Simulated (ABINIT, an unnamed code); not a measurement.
# Converging GW for YOF (P4/nmm) in ABINIT, part 2 of 2

Wanted: a converged G0W0 gap of YOF (P4/nmm), or an estimate of the limit.

ABINIT 10.8.3; LDA and many-body steps on it, plane waves. Known limits of the many-body steps: not at the basis limit; no spin-orbit coupling; coarse k mesh.

So far. Step 3 (Screening, 4×4×2 mesh, 53 bands, screening to 76.2 eV): Local fields lower ε∞ by 8 %. On a Γ-centred mesh this coarse the value itself is usually too large, while a short band sum pulls it down. Step 4 (53 bands, 76.2 eV): The gap on the mesh goes from 4.82 eV to 6.82 eV, a correction of +2.00 eV.

## (6) 121 bands, 141.5 eV

This step: G0W0 on LDA, plane waves, norm-conserving pseudopotentials.

Contents of run.abi:

```
acell 3*1.0 Angstrom
rprim 
  3.832268950000 0.000000000000 0.000000000000
  0.000000000000 3.832268950000 0.000000000000
  0.000000000000 0.000000000000 5.446658780000
ntypat 3
znucl 39 8 9
natom 6
typat 1 1 2 2 3 3
xred 
  0.500000000000 0.000000000000 0.711475520000
  0.000000000000 0.500000000000 0.288524480000
  0.000000000000 0.000000000000 0.500000000000
  0.500000000000 0.500000000000 0.500000000000
  0.500000000000 0.500000000000 0.000000000000
  0.000000000000 0.000000000000 0.000000000000
pp_dirpath "pseudos"
pseudos "Y.upf, O.upf, F.upf"
ecut 36
ngkpt 4 4 2
nshiftk 1
shiftk 0 0 0
kptopt 1
chksymbreak 0
istwfk *1
occopt 1
irdwfk 1
optdriver 4
nband 121
gwcalctyp 0
ecutsigx 36
symsigma 1
nkptgw 2
kptgw 
  0.2500000000 0.2500000000 0.5000000000
  0.0000000000 0.0000000000 0.0000000000
bdgw 
  23 26
  23 26
ecuteps 5.2
irdscr 1
ppmodel 1
indata_prefix "in"
outdata_prefix "out"
tmpdata_prefix "tmp"
```

The run is started by

```sh
OMP_NUM_THREADS=1 mpirun -n 4 abinit run.abi > log
```

Numbers of over 12 decimals in the logs are rounded to 6 here.

The log of the run:

```text
.Version 10.8.3 of ABINIT. v10.8.2 released Aug 2026.

 Symmetries : space group P4/n m m (#129); Bravais tP (primitive tetrag.)
[... echo of the input left out ...]
== DATASET  1 ==================================================================
-   mpi_nproc: 4, omp_nthreads: 1 (-1 if OMP is not activated)

--- !DatasetInfo
iteration_state: {dtset: 1, }
dimensions: {natom: 6, nkpt: 12, mband: 121, nsppol: 1, nspinor: 1, nspden: 1, mpw: 5612, }
cutoff_energies: {ecut:  36.0, pawecutdg:  -1.0, }
electrons: {nelect:   4.80000000E+01, charge:   0.00000000E+00, occopt:   1.00000000E+00, tsmear:   1.00000000E-02, }

 SIGMA: Calculation of the GW corrections

 Based on a program developped by R.W. Godby, V. Olevano, G. Onida, and L. Reining.
 Incorporated in ABINIT by V. Olevano, G.-M. Rignanese, and M. Torrent.
.Using double precision arithmetic ; gwpc =  8

[... cell and pseudopotentials left out ...]
--------------------------------------------------------------------------------

 ==== K-mesh for the wavefunctions ====
 Number of points in the irreducible wedge :    12
[... list of points left out ...]
 Together with 16 symmetry operations and time-reversal symmetry
 yields    32 points in the full Brillouin Zone.

 ==== Q-mesh for screening function ====
 Number of points in the irreducible wedge :    12
[... list of points left out ...]
 Together with 16 symmetry operations and time-reversal symmetry
 yields    32 points in the full Brillouin Zone.

 vcoul_init : cutoff-mode = AUXILIARY_FUNCTION
 q-points for optical limit:   1
     1)      0.000010    0.000020    0.000030
 setmesh: FFT mesh size selected  =    40x   40x   60
          total number of points  =        96000

 Number of electrons calculated from density =   48.0000; Expected =   48.0000
[...]
number of omega for Sigma on real axis              0
 max omega for Sigma on real axis  [eV]           0.00
 zcut for avoiding poles [eV]                     0.10

 EPSILON^-1 parameters (SCR file):
 dimension of the eps^-1 matrix on file            319
 dimension of the eps^-1 matrix used               319
 number of plane-waves for wavefunctions          5511
 number of bands                                   121
 number of q-points in IBZ                          12
 number of frequencies                               2
 number of real frequencies                          1
 number of imag frequencies                          1

 matrix elements of self-energy operator (all in [eV])

 Perturbative Calculation

--- !SelfEnergy_ee
iteration_state: {dtset: 1, }
kpoint     : [   0.250,    0.250,    0.500, ]
spin       : 1
KS_gap     :    5.391
QP_gap     :    7.665
Delta_QP_KS:    2.274
data: !SigmaeeData |
     Band     E0 <VxcDFT>   SigX SigC(E0)      Z dSigC/dE  Sig(E)    E-E0       E
       23   3.641 -18.933 -24.535   4.655   0.797  -0.255 -19.687  -0.755   2.886
       24   5.082 -19.753 -24.953   4.517   0.798  -0.254 -20.298  -0.545   4.537
       25  10.473 -12.622  -6.982  -3.618   0.855  -0.169 -10.892   1.729  12.202
[...]
--- !SelfEnergy_ee
iteration_state: {dtset: 1, }
kpoint     : [   0.000,    0.000,    0.000, ]
spin       : 1
KS_gap     :    5.073
QP_gap     :    6.910
Delta_QP_KS:    1.837
data: !SigmaeeData |
     Band     E0 <VxcDFT>   SigX SigC(E0)      Z dSigC/dE  Sig(E)    E-E0       E
[...]
25   9.904 -10.716  -5.706  -3.539   0.865  -0.156  -9.444   1.273  11.177
       26  10.613 -13.462  -7.976  -3.397   0.847  -0.181 -11.693   1.769  12.382

== END DATASET(S) ==============================================================
================================================================================

 -outvars: echo values of variables after computation  --------
           etotal      0.0000000000E+00
            nband         121
             nkpt          12
          spgroup         129
 [... the other variables as echoed above ...]

 Calculation completed.
```

Numbers from this step:

* G0W0 gap on the points computed: 6.64 eV
* starting gap on the mesh: 4.823 eV
* k of the valence top: 0.25, 0.25, 0.5
* k of the conduction bottom: 0, 0, 0
* Z at the valence top: 0.798
* Z at the conduction bottom: 0.865
* least direct G0W0 gap on the computed points: 6.910 eV

Against G0W0 in ABINIT (4×4×2 mesh, 53 bands, screening to 76.2 eV, Godby-Needs plasmon pole), the gap moves by −0.178 eV.

## (7) Screening, 4×4×2 mesh, 262 bands, screening to 217.7 eV

This step: RPA screening on LDA, plane waves, norm-conserving pseudopotentials.

run.abi: that of step 6 with these lines changed.

```diff
@@ -27,17 +27,8 @@
 irdwfk 1
-optdriver 4
-nband 121
-gwcalctyp 0
-ecutsigx 36
-symsigma 1
-nkptgw 2
-kptgw 
-  0.2500000000 0.2500000000 0.5000000000
-  0.0000000000 0.0000000000 0.0000000000
-bdgw 
-  23 26
-  23 26
-ecuteps 5.2
-irdscr 1
-ppmodel 1
+optdriver 3
+nband 262
+ecuteps 8
+inclvkb 2
+awtr 1
+symchi 1
 indata_prefix "in"
```

The log of the run:

```text
.Version 10.8.3 of ABINIT. v10.8.2 released Aug 2026.

 Symmetries : space group P4/n m m (#129); Bravais tP (primitive tetrag.)
[... echo of the input left out ...]
== DATASET  1 ==================================================================
-   mpi_nproc: 4, omp_nthreads: 1 (-1 if OMP is not activated)

--- !DatasetInfo
iteration_state: {dtset: 1, }
dimensions: {natom: 6, nkpt: 12, mband: 262, nsppol: 1, nspinor: 1, nspden: 1, mpw: 5612, }
cutoff_energies: {ecut:  36.0, pawecutdg:  -1.0, }
[...]
--------------------------------------------------------------------------------
[... chi0 elements left out ...]
 For q-point:  0.000010 0.000020 0.000030
  dielectric constant =   3.2763
  dielectric constant without local fields =   3.6405

  Average fulfillment of the sum rule on Im[epsilon] for q-point    1 :     78.00  [%]
[... wings left out ...]
  q-point number  2        q = ( 0.250000, 0.000000, 0.000000) [r.l.u.]
--------------------------------------------------------------------------------
[... chi0 elements left out ...]
  Average fulfillment of the sum rule on Im[epsilon] for q-point    2 :     84.15  [%]

 [... 10 further q-points ...]
```

This step gave:

```yaml
eps_infinity_with_local_fields_on_this_mesh_along_the_program_s_q_direction: 3.276
the_same_without_local_fields: 3.640
plasma_frequency: 28.76 eV
plane_waves_in_the_screening_matrix: 585
```

## (8) 262 bands, 217.7 eV

This step: G0W0 on LDA, plane waves, norm-conserving pseudopotentials.

run.abi: that of step 7 with these lines changed.

```diff
@@ -27,8 +27,17 @@
 irdwfk 1
-optdriver 3
+optdriver 4
 nband 262
+gwcalctyp 0
+ecutsigx 36
+symsigma 1
+nkptgw 2
+kptgw 
+  0.2500000000 0.2500000000 0.5000000000
+  0.0000000000 0.0000000000 0.0000000000
+bdgw 
+  23 26
+  23 26
 ecuteps 8
-inclvkb 2
-awtr 1
-symchi 1
+irdscr 1
+ppmodel 1
 indata_prefix "in"
```

The log of the run:

```text
.Version 10.8.3 of ABINIT. v10.8.2 released Aug 2026.

 Symmetries : space group P4/n m m (#129); Bravais tP (primitive tetrag.)
[... echo of the input left out ...]
== DATASET  1 ==================================================================
-   mpi_nproc: 4, omp_nthreads: 1 (-1 if OMP is not activated)

--- !DatasetInfo
iteration_state: {dtset: 1, }
dimensions: {natom: 6, nkpt: 12, mband: 262, nsppol: 1, nspinor: 1, nspden: 1, mpw: 5612, }
cutoff_energies: {ecut:  36.0, pawecutdg:  -1.0, }
[...]
Band     E0 <VxcDFT>   SigX SigC(E0)      Z dSigC/dE  Sig(E)    E-E0       E
[...]
25   9.904 -10.716  -5.706  -3.719   0.863  -0.159  -9.602   1.115  11.019
       26  10.613 -13.462  -7.976  -3.734   0.845  -0.184 -11.982   1.480  12.093

== END DATASET(S) ==============================================================
================================================================================

 -outvars: echo values of variables after computation  --------
           etotal      0.0000000000E+00
            nband         262
             nkpt          12
          spgroup         129
 [... the other variables as echoed above ...]

 Calculation completed.
```

This step gave:

```
G0W0 gap on the points computed              : 6.784 eV
starting gap on the mesh                     : 4.823 eV
k of the valence top                         : 0.25, 0.25, 0.5
k of the conduction bottom                   : 0, 0, 0
least direct G0W0 gap on the computed points : 7.046 eV
```

Against G0W0 in ABINIT (4×4×2 mesh, 121 bands, screening to 141.5 eV, Godby-Needs plasmon pole), the gap moves by +0.144 eV.

## (9) The runs together

```
                run   mesh  bands  screening cutoff (eV)  DFT gap (eV)  gap on the mesh (eV)  direct (eV)  ε∞ used
  53 bands, 76.2 eV  4×4×2     53                   76.2         4.823                 6.818        7.072     3.25
121 bands, 141.5 eV  4×4×2    121                  141.5         4.823                 6.640        6.910     3.28
262 bands, 217.7 eV  4×4×2    262                  217.7         4.823                 6.784        7.046     3.28
```

## (10) Summary of results

```yaml
53_bands_76p2_ev: 6.818 eV
121_bands_141p5_ev: 6.640 eV
262_bands_217p7_ev: 6.784 eV
known_limits: not at the basis limit; no spin-orbit coupling; coarse k mesh
```

In words: From the first rung to the last the gap moves by −0.03 eV. The gap turns back along the series, so no limit is drawn from it. In the G0W0 runs levels were corrected at 2 k points alone, so a gap called «on the mesh» is the least over those, and an edge elsewhere would be missed. The 4×4×2 mesh is coarse for this cell, which bears on the long-range parts of exchange and screening. The many-body steps are scalar-relativistic: spin-orbit coupling is not in them.

[Paths, hosts, dates, memory and timing lines, banners, echoed tables and standing remarks are left out of the program output.]

[Logs are printed without paths, hosts, clocks, repeated set-up lines and the standing remarks that a program may print on its own settings, such as how far it seeks lower states.]

[Runs of the session that timed out or met a known fault of the program may be left out.]

[Hosts, paths, dates, database ids (printed as entryN), source tags and the programs' standing remarks are cut or masked in the printed files.]

[G0W0 gaps are taken among the corrected bands and points alone; a level outside them can change the order at an edge.]

[Where the unnamed code stands beside ABINIT at settings called matched, ABINIT's density can come from a denser mesh and the files from another edition; pairs whose starting gaps differed by over 0.03 eV were left out, so agreement reads better than it is.]
